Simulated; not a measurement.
# The CdS/CdSe superlattice along [001]: levels across the interface, part 3 of 4

Aim: core levels and layer-resolved states across the CdS/CdSe superlattice along [001]. Spin–orbit coupling is left out of the bands throughout.

DFT, LDA, plane-wave PAW, scalar-relativistic; PAW set soft_1.

So far: The starting structure; Relaxation; Bands by layer.

## Step 3: Bands by layer (continued)

The intensity has structure finer than the step of the table below, so its rows give means over 1 eV, whole bins alone (the curve runs from -14.6 to 1.42 eV). Peaks (eV: height): S K-beta -1.8: 100.0; S K-beta, E along x -1.8: 100; S K-beta, E along y -1.8: 100; S K-beta, E along z -1.7: 99.2; S L2,3 -12.3: 99.5.

Shapes are the site's partial DOS without matrix elements, which overweights lines from ligand s bands. The intensity by emission energy less the core level's binding energy, zero at the valence-band maximum; means over each step; 7 of 10 lines; values in % of the unpolarised maximum:

```
emission energy less the core level's binding energy (eV)  S K-beta  S K-beta, E along x  S K-beta, E along y  S K-beta, E along z  S L2,3  Se K-beta valence  Se K-beta valence, E along x
                                                      -14     0.390                0.394                0.394                0.382    4.68               1.99                          1.98
                                                      -13     0.529                0.533                0.533                0.519    43.4               2.48                          2.47
                                                      -12     0.696                0.705                0.705                0.679    71.7               3.16                          3.14
                                                      -11     0.933                0.952                0.952                0.895    9.34               4.22                          4.18
                                                      -10      1.60                 1.65                 1.65                 1.51    2.04               6.17                          6.09
                                                       -9      4.84                 5.04                 5.04                 4.42    1.10               9.97                          9.81
                                                       -8      13.6                 14.1                 14.1                 12.7    2.87               14.9                          14.6
                                                       -7      8.29                 8.47                 8.47                 7.94    6.74               17.2                          16.9
                                                       -6      7.02                 7.27                 7.27                 6.51    1.16               22.1                          21.7
                                                       -5      25.0                 26.3                 26.3                 22.4    1.29               36.7                          36.1
                                                       -4      42.8                 43.6                 43.6                 41.4    3.59               55.7                          55.2
                                                       -3      58.4                 58.1                 58.1                 58.9    2.75               74.3                          74.2
                                                       -2      95.2                 95.5                 95.5                 94.5    1.70               95.3                          95.3
                                                       -1      73.8                 71.4                 71.4                 78.7   0.717               91.5                          92.3
                                                        0      22.7                 20.9                 20.9                 26.3   0.174               58.6                          59.9
```

Sums over each group's atoms; left-over states aren't shared out by site. Site centres, by row:

```
      group  element  shell  occupied states  centre of occupied part (eV)  centre up to the window's top (eV)
 CdS middle        S     3s            1.864                        -11.45                              -10.56
 CdS middle        S     3p            5.148                        -2.723                              -1.996
 CdS middle       Cd     5s           0.7863                        -6.242                             -0.5195
 CdS middle       Cd     4d            9.974                        -7.577                              -7.564
CdSe middle       Se     4s            1.897                        -11.69                              -11.01
CdSe middle       Se     4p            5.092                        -2.389                              -1.649
CdSe middle       Cd     5s           0.8097                        -5.617                             -0.3778
CdSe middle       Cd     4d            9.976                        -7.564                              -7.552
other atoms       Cd     5s            4.787                        -5.925                             -0.4493
other atoms       Cd     4d            59.85                        -7.571                              -7.558
other atoms        S     3s            5.594                        -11.45                              -10.56
other atoms        S     3p            15.43                        -2.723                              -1.993
other atoms       Se     4s            5.687                        -11.69                                 -11
other atoms       Se     4p            15.29                        -2.388                              -1.652
```

Shapes are the site's partial DOS without matrix elements, which overweights lines from ligand s bands. Emission peaks, by row:

```
                        line  energy (eV)  height (%)
                    S K-beta       -7.901       15.42
                    S K-beta       -4.201       44.85
                    S K-beta       -1.801         100
         S K-beta, E along x       -7.901       15.93
         S K-beta, E along x       -4.251       46.12
         S K-beta, E along x       -1.801       100.4
         S K-beta, E along y       -7.901       15.93
         S K-beta, E along y       -4.251       46.12
         S K-beta, E along y       -1.801       100.4
         S K-beta, E along z       -7.851       14.43
         S K-beta, E along z       -4.101       42.68
         S K-beta, E along z       -1.701        99.3
                      S L2,3        -12.3         100
                      S L2,3       -7.151       8.481
           Se K-beta valence       -1.601         100
Se K-beta valence, E along x       -1.551       100.2
Se K-beta valence, E along y       -1.551       100.2
Se K-beta valence, E along z       -1.601       99.64
                    Se L3-N1       -12.45         100
                    Se L3-N1       -7.301       8.564
```

The broadened DOS, unweighted empty DOS by E, zero at the valence-band maximum; read off at these points:

E (eV), broadened DOS, unweighted empty DOS (states/eV/cell) and a bar:
```
    -0.93        0.0 
    -0.73        0.0 
    -0.63        0.0 
    -0.43        0.0 
    -0.23        0.0 
    -0.03        0.0 
     0.07        0.0 
     0.27        0.0 
     0.47        0.0 
     0.67        0.0 
     0.77        0.0 
     0.97        0.1 
     1.17        0.2 #
     1.27        0.3 #
     1.47        0.3 #
     1.67        0.5 #
     1.87        0.7 ##
     1.97        1.0 ##
     2.17        1.5 ####
     2.37        2.4 ######
     2.57        3.5 #########
     2.67        4.1 ##########
     2.87        5.1 #############
     3.07        6.1 ###############
     3.27        8.1 ####################
     3.37        9.2 #######################
     3.57       10.9 ###########################
     3.67       11.1 ############################
     3.77       11.1 ############################
     3.87       10.7 ###########################
     4.07        9.5 ########################
     4.27        8.4 #####################
     4.47        7.7 ###################
     4.57        7.6 ###################
     4.77        7.8 ####################
     4.97        9.2 #######################
     5.17       11.1 ############################
     5.27       11.7 ##############################
     5.37       11.9 ##############################
     5.47       11.6 #############################
```

The spectra weight each projected shell by its atomic cross section (Dirac–Hartree–Slater) and angular factor, for unpolarised light with the analyser at 54.7° from the beam. Broadening, on top of any smearing of the DOS itself: a Gaussian of 0.1 eV and a Lorentzian of 0.05 eV plus 0.03 times the binding energy (full widths), Fermi edge at 20 K. Curves are cut 10 eV under the photon energy, above any shell that the free atom's threshold puts out of reach, or at the lower edge of the window: 11.2 eV at 21.2 eV, 14.6 eV at 100 eV, 14.6 eV at 1253.6 eV, 14.6 eV at 1486.7 eV and 14.6 eV at 5950 eV. A star in tables and legends marks shells that hold the states left over by the projection (1.1 % of the filled ones), a stand-in for orbitals that the files don't project on. Dipole terms alone, which is rough above 3 keV; no background, satellites or final-state effects.

How the area divides among the shells (%):

```
shell  21.2 eV  100 eV  1253.6 eV  1486.7 eV  5950 eV
Cd 5s      0.0     1.1        0.8        1.0      4.2
Cd 4d     54.1    59.6       85.5       84.6     65.5
 S 3s      0.0     7.5        2.8        3.0      6.4
 S 3p     15.9    22.8        2.3        2.2      1.3
Se 4s      0.0     4.2        3.0        3.4     12.6
Se 4p     29.8     4.7        5.4        5.8      9.7
```

Cross sections used, in Mb an electron:

```
shell  21.2 eV  100 eV  1253.6 eV  1486.7 eV  5950 eV
Cd 5s   0.0084   0.020     4.9e-4     3.6e-4   2.6e-5
Cd 4d     0.96   0.086     0.0040     0.0026   3.2e-5
 S 3s        -    0.12     0.0014     9.8e-4   3.4e-5
 S 3p      1.1    0.13     4.3e-4     2.5e-4   2.5e-6
Se 4s        -   0.065     0.0015     0.0011   6.6e-5
Se 4p      2.0   0.027     0.0010     6.9e-4   1.9e-5
```

Regions along c: CdS middle from 2.7 to 6.9 Å, CdSe middle from 14.3 to 18.6 Å.

The largest force component on a free atom is 0.011 eV/Å, so the atoms are at rest for these settings too.

## Step 4: An end member: CdS

System of this step: CdS. The structure is tetragonal, space group I-4m2 (No. 119). The conventional cell has a = 4.179 Å, b = 4.179 Å, c = 5.748 Å, α = 90.00°, β = 90.00°, γ = 90.00°. Cd has 4 S at 2.54 Å nearest. Nearest to S lie 4 Cd at 2.54 Å. Farther neighbours and most contacts between anions are not listed.

The pure end member fixes one end of the scale.

The input, input.yaml:

```yaml
crystal:
  lattice:
    - [4.1789201833, 0.0, 0.0]
    - [0.0, 4.1789201833, 0.0]
    - [0.0, 0.0, 5.7484258408]
  atoms:
    - { symbol: Cd, position: [0.0, 0.0, 0.0] }
    - { symbol: S, position: [0.5, 0.0, 0.25] }
    - { symbol: Cd, position: [0.5, 0.5, 0.5] }
    - { symbol: S, position: [0.0, 0.5, 0.75] }
kpoints:
  mp_grid: { grid: [8, 8, 6] }
scf:
  occupations: { method: fermi_dirac, width: 0.02 }
  n_extra_bands: 8
hamiltonian:
  xc: lda
  pseudopotentials: { kind: paw, paw: { folder: soft_1 }, xc_functional: pbe }
output:
  forces: true
  stress: true
  write_potential: true
  volumetric_format: []
  dos:
    projected: true
    de: 0.05
    e_range: [-30, 12]
    nscf_kmesh: { grid: [12, 12, 8] }
```

Command:

```console
$ dft run input.yaml --threads 4 --pin off --max-ram 11264MiB --backend cpu --events-out ev --progress --plain --runs-dir out
```

Numbers of over 12 decimals in the logs are rounded to 6 here.

The log of the run:

```text
[...]
Crystal: 4 atoms, lattice volume = 100.387 Å³
Basis set: ecut = 420 eV, 1939 PW (Γ)
Bands: 34, of which v1, the nominal top of the filled ones, is band 26 counted from 1 (25 counted from 0)
Symmetry: 16 space group operations
[...]
k-points: 60 of 384 (time reversal used)
[...]
SCF iter   1: F=—  HF=-17977.472210 eV  |F-HF|=—  |Δ(HF+E_count)|=         —  Δρ=2.30e-2  dr2=4.35e-1  ethr=3.10e-3  ⟨swp⟩=7.7  Hψ=9424  notcnv=0
[...]
SCF iter   8: F=-17977.350183 eV  HF=-17977.350183 eV  |F-HF|=1.61e-9  |Δ(HF+E_count)|=   2.91e-8  Δρ=1.44e-6  dr2=3.51e-9  ethr=1.43e-10  ⟨swp⟩=6.5  Hψ=12087  notcnv=0
SCF 1 converged in 8 iterations: F = -17977.350183 eV  dr2 = 3.51e-9
[...]
SCF converged after 8 iterations
Free energy (F): -17977.350183 eV
[...]
Internal energy: -17977.350183 eV  (E = F + TS)
E sigma→0 (E₀):  -17977.350183 eV
Fermi energy:    6.907452 eV
[...]
--- Stress (GPa, compression-positive) ---
       -3.311777       0.000000      -0.000000
        0.000000      -3.311777      -0.000000
       -0.000000      -0.000000      -2.685171
  P = ⅓ Tr σ = -3.1029 GPa (-31.029 kbar)
--- Band table (eV; the first three rows and the last of 60) ---
  k-point 0: bands = [... 22 lower, 4.5103, 6.4339, 6.4339, 6.5144, 7.2996, 9.7328, 10.4426, 12.8047, ... 4 higher]
  k-point 1: bands = [... 22 lower, 4.6229, 5.8463, 6.2779, 6.2779, 8.0316, 9.8415, 10.4880, 12.4328, ... 4 higher]
  k-point 2: bands = [... 22 lower, 4.9375, 4.9721, 5.8812, 5.8812, 9.0377, 10.0808, 10.5764, 11.6787, ... 4 higher]
  k-point 59: bands = [... 22 lower, 4.1707, 4.1707, 4.2810, 4.2810, 11.7354, 11.7354, 11.7735, 11.7735, ... 4 higher]
```

Elapsed: 30 s, on 4 threads of AMD EPYC (Zen 3), shared host; peak memory 0.54 GiB.

This step gave:

| Item | Value |
| --- | --- |
| free energy | -17977.3502 eV |
| Fermi energy | 6.907 eV |
| symmetry operations | 16 |
| pressure | -3.103 GPa |
| gap on the k-mesh | 0.7851 eV |
| share of occupied states in no projected shell | 0.0115 of the occupied states in the window |

This run's widths, added to any smearing of the DOS itself: Gaussian 0.2 eV, Lorentzian 0.05 eV plus 0.03 an eV of depth. Table of intensity by binding energy, zero at the valence-band maximum; values in % of the maximum within 13 eV:

```
binding energy (eV)  21.2 eV  40.8 eV  150 eV  1486.7 eV  8047.8 eV
                 -1    0.424   0.0714   0.602     0.0827      0.112
                  0     3.57    0.200    5.06      0.272      0.300
                  1     59.3     2.00    84.4       3.17       3.37
                  2     51.4     1.67    74.2       2.81       4.05
                  3     10.2    0.738    16.6       1.20       3.59
                  4     40.8     1.62    65.4       3.55       16.2
                  5     1.76    0.781    2.22      0.838       1.16
                  6     2.66     2.46    2.24       2.51       2.75
                  7     40.7     43.2    28.3       43.6       46.3
                  8     17.5     16.6    11.5       16.6       16.7
                  9     1.73     1.68    1.78       1.73       2.01
                 10    0.657    0.677    1.94      0.790       1.40
                 11        -    0.627    6.86       1.12       3.77
                 12        -     4.22    88.2       10.8       46.7
                 13        -    0.341    4.86      0.699       2.67
```

From the valence-band maximum. Planar mean, electrostatic potential against z:

```
z (Å)  planar mean, electrostatic potential (eV)
 0.00                                      -1.79
 0.14                                      -1.67
 0.29                                      -1.36
 0.43                                     -0.984
 0.57                                     -0.684
 0.72                                     -0.662
 0.86                                     -0.938
 1.01                                      -1.30
 1.15                                      -1.62
 1.29                                      -1.80
 1.58                                      -1.80
 1.72                                      -1.62
 1.87                                      -1.30
 2.01                                     -0.938
 2.16                                     -0.662
 2.30                                     -0.684
 2.44                                     -0.984
 2.59                                      -1.36
 2.73                                      -1.67
 2.87                                      -1.79
 3.02                                      -1.67
 3.16                                      -1.36
 3.31                                     -0.984
 3.45                                     -0.684
 3.59                                     -0.662
 3.74                                     -0.938
 3.88                                      -1.30
 4.02                                      -1.62
 4.31                                      -1.85
 4.46                                      -1.80
 4.60                                      -1.62
 4.74                                      -1.30
 4.89                                     -0.938
 5.03                                     -0.662
 5.17                                     -0.684
 5.32                                     -0.984
 5.46                                      -1.36
 5.60                                      -1.67
```

The spectra weight each projected shell by its atomic cross section (Dirac–Hartree–Slater) and angular factor, for linear light with the analyser at 0° from the polarisation. Broadening, on top of any smearing of the DOS itself: a Gaussian of 0.2 eV and a Lorentzian of 0.05 eV plus 0.03 times the binding energy (full widths), Fermi edge at 20 K. Curves are cut 10 eV under the photon energy, above any shell that the free atom's threshold puts out of reach, or at the lower edge of the window: 10.8 eV at 21.2 eV, 13.9 eV at 40.8 eV, 13.9 eV at 150 eV, 13.9 eV at 1486.7 eV and 13.9 eV at 8047.8 eV. Dipole terms alone, which is rough above 3 keV; no background, satellites or final-state effects.

Share of each shell in the spectrum's area (%), by photon energy:

```
shell  21.2 eV  40.8 eV  150 eV  1486.7 eV  8047.8 eV
Cd 5s      0.0      0.1     1.9        1.3       10.6
Cd 4d     34.6     95.8    10.8       86.4       60.0
 S 3s      0.0      2.4    24.8        8.1       27.0
 S 3p     65.0      1.6    62.5        4.1        1.9
```

Cross sections used, in Mb an electron:

```
shell  21.2 eV  40.8 eV  150 eV  1486.7 eV  8047.8 eV
Cd 5s   0.0084    0.029   0.012     3.6e-4     1.4e-5
Cd 4d     0.96      3.6   0.037     0.0026     1.1e-5
 S 3s        -     0.21   0.067     9.8e-4     1.5e-5
 S 3p      1.1     0.14   0.071     2.5e-4     8.4e-7
```

(Continued in part 4 of 4.)

[Logs are printed without paths, hosts, clocks, repeated set-up lines and the standing remarks that a program may print on its own settings, such as how far it seeks lower states.]

[Hosts, paths, dates, database ids (printed as entryN), source tags and the programs' standing remarks are cut or masked in the printed files.]

[Maps of the electrostatic potential energy from the program leave out the sawtooth potential of an applied field or a dipole correction, so their vacuum need not be flat; work functions include it.]
